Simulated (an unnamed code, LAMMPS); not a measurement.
**What do other settings change for liquid mixture of acetone and H2O at 300 K (76 atoms)?**

Density of this cell: 0.804 g/cm³. The cell holds 76 atoms: 21 C, 9 O and 46 H. Its edges and angles: a = 9.705 Å, b = 9.705 Å, c = 9.705 Å, α = 90.0°, β = 90.0°, γ = 90.0°. 7 acetone, 2 H2O placed at random, at 0.804 g/cm³; overlaps pushed apart, then 10 ps at 450 K with MMFF94 bonds, angles, torsions, charges and radii (Halgren, J. Comput. Chem. 17, 490 (1996)) in harmonic and 12-6 forms; SPC/E water (Berendsen, Grigera and Straatsma, J. Phys. Chem. 91, 6269 (1987)). Snapshot after 20 ps at 300 K and fixed volume.

Geometry: as in the input.

Reference run: Kohn-Sham DFT, PBE+D3(BJ), PAW (set soft_2), plane waves (unnamed code), cutoff 420 eV, Γ point, fixed occupations.

```
r.m.s. force component                           : 0.8918 eV/Å
pressure                                         : 0.9655 GPa
gap (highest filled to lowest empty level) : 3.448 eV
SCF cycles                                       : 10
time                                             : 4.8 s on 4 threads of Arm Neoverse V2, shared host
```

**Question.** The same geometry is run again with each of these changes. How far do the results move, and how long does each run take?
- support functions medium
- support functions low
- support functions high
- support functions medium, radius 3.43 Å
- support functions medium, radius 3.71 Å
- support functions medium, radius 3.96 Å
- support functions medium, radius 4.24 Å
- support functions medium, radius 4.77 Å
- support functions medium, radius 5.3 Å
- accuracy = "low" and scf.occupations.method = "tetrahedron_uncorrected"

Each row is set against the plane-wave reference (Kohn-Sham DFT, PBE+D3(BJ), PAW (set soft_2), plane waves; r.m.s. force component 0.892 eV/Å). Energies are set beside the reference only for runs with its functional, potentials and electron count. Times are for 4 threads of Arm Neoverse V2, shared host. The reference's time includes the DOS, the stress and grids, which some other runs skip.

| run | Δ force, r.m.s. (meV/Å) | share of r.m.s. force (%) | Δ energy (meV/atom) | Δ pressure (GPa) | Δ gap (eV) | cycles | time | host memory (GiB) |
| --- | --- | --- | --- | --- | --- | --- | --- | --- |
| reference | - | - | - | - | - | 10 | 4.8 s | 0.86 |
| support functions medium | 7.40 | 0.830 | -4.06 | - | 6.0e-4 | 14 | 39 s | 2.1 |
| support functions low | 7.53 | 0.844 | -4.06 | - | 6.0e-4 | 12 | 34 s | 2.0 |
| support functions high | 7.28 | 0.817 | -4.11 | - | 4.0e-4 | 17 | 4 min | 6.9 |
| support functions medium, radius 3.43 Å | 7.41 | 0.831 | -4.06 | - | 6.0e-4 | 14 | 39 s | 2.0 |
| support functions medium, radius 3.71 Å | 7.41 | 0.830 | -4.06 | - | 6.0e-4 | 13 | 44 s | 2.2 |
| support functions medium, radius 3.96 Å | 7.41 | 0.830 | -4.06 | - | 6.0e-4 | 13 | 52 s | 2.5 |
| support functions medium, radius 4.24 Å | 7.41 | 0.831 | -4.06 | - | 6.0e-4 | 13 | 64 s | 2.9 |
| support functions medium, radius 4.77 Å | 7.40 | 0.830 | -4.06 | - | 6.0e-4 | 13 | 96 s | 3.6 |
| support functions medium, radius 5.3 Å | 7.40 | 0.829 | -4.06 | - | 6.0e-4 | 13 | 2.5 min | 4.5 |
| accuracy = "low" and scf.occupations.method = "tetrahedron_uncorrected" | 0.002 | 2.0e-4 | 0 | 0 | 0 | 10 | 4.6 s | 0.86 |

Among numerical settings the force difference runs from 0.002 meV/Å (accuracy = "low" and scf.occupations.method = "tetrahedron_uncorrected") to 7.5 meV/Å (support functions low). At 76 atoms the fastest of the runs at a preset level, support functions low, takes roughly 6.9 times the time of plane waves (whose run also made extra analyses, so the like-for-like ratio is larger), in 12 SCF cycles against 10. Differences between support functions and plane waves include what basis error the plane-wave run still has. The force difference hardly changes among these support-function runs, which points to the basis of the plane-wave reference as its main source. As the radius goes from 3.43 to 5.3 Å, the force difference goes from 7.4 to 7.4 meV/Å, and the time from 39 s to 2.5 min. 

[Logs are printed without paths, hosts, clocks, repeated set-up lines and the standing remarks that a program may print on its own settings, such as how far it seeks lower states.]

[Hosts, paths, dates, database ids (printed as entryN), source tags and the programs' standing remarks are cut or masked in the printed files.]

[The MMFF94 radii named for the starting cell were scaled by 0.96; in molecules described by MMFF94, hydrogen bound to N, O or S took a small fixed 12-6 site in their place.]
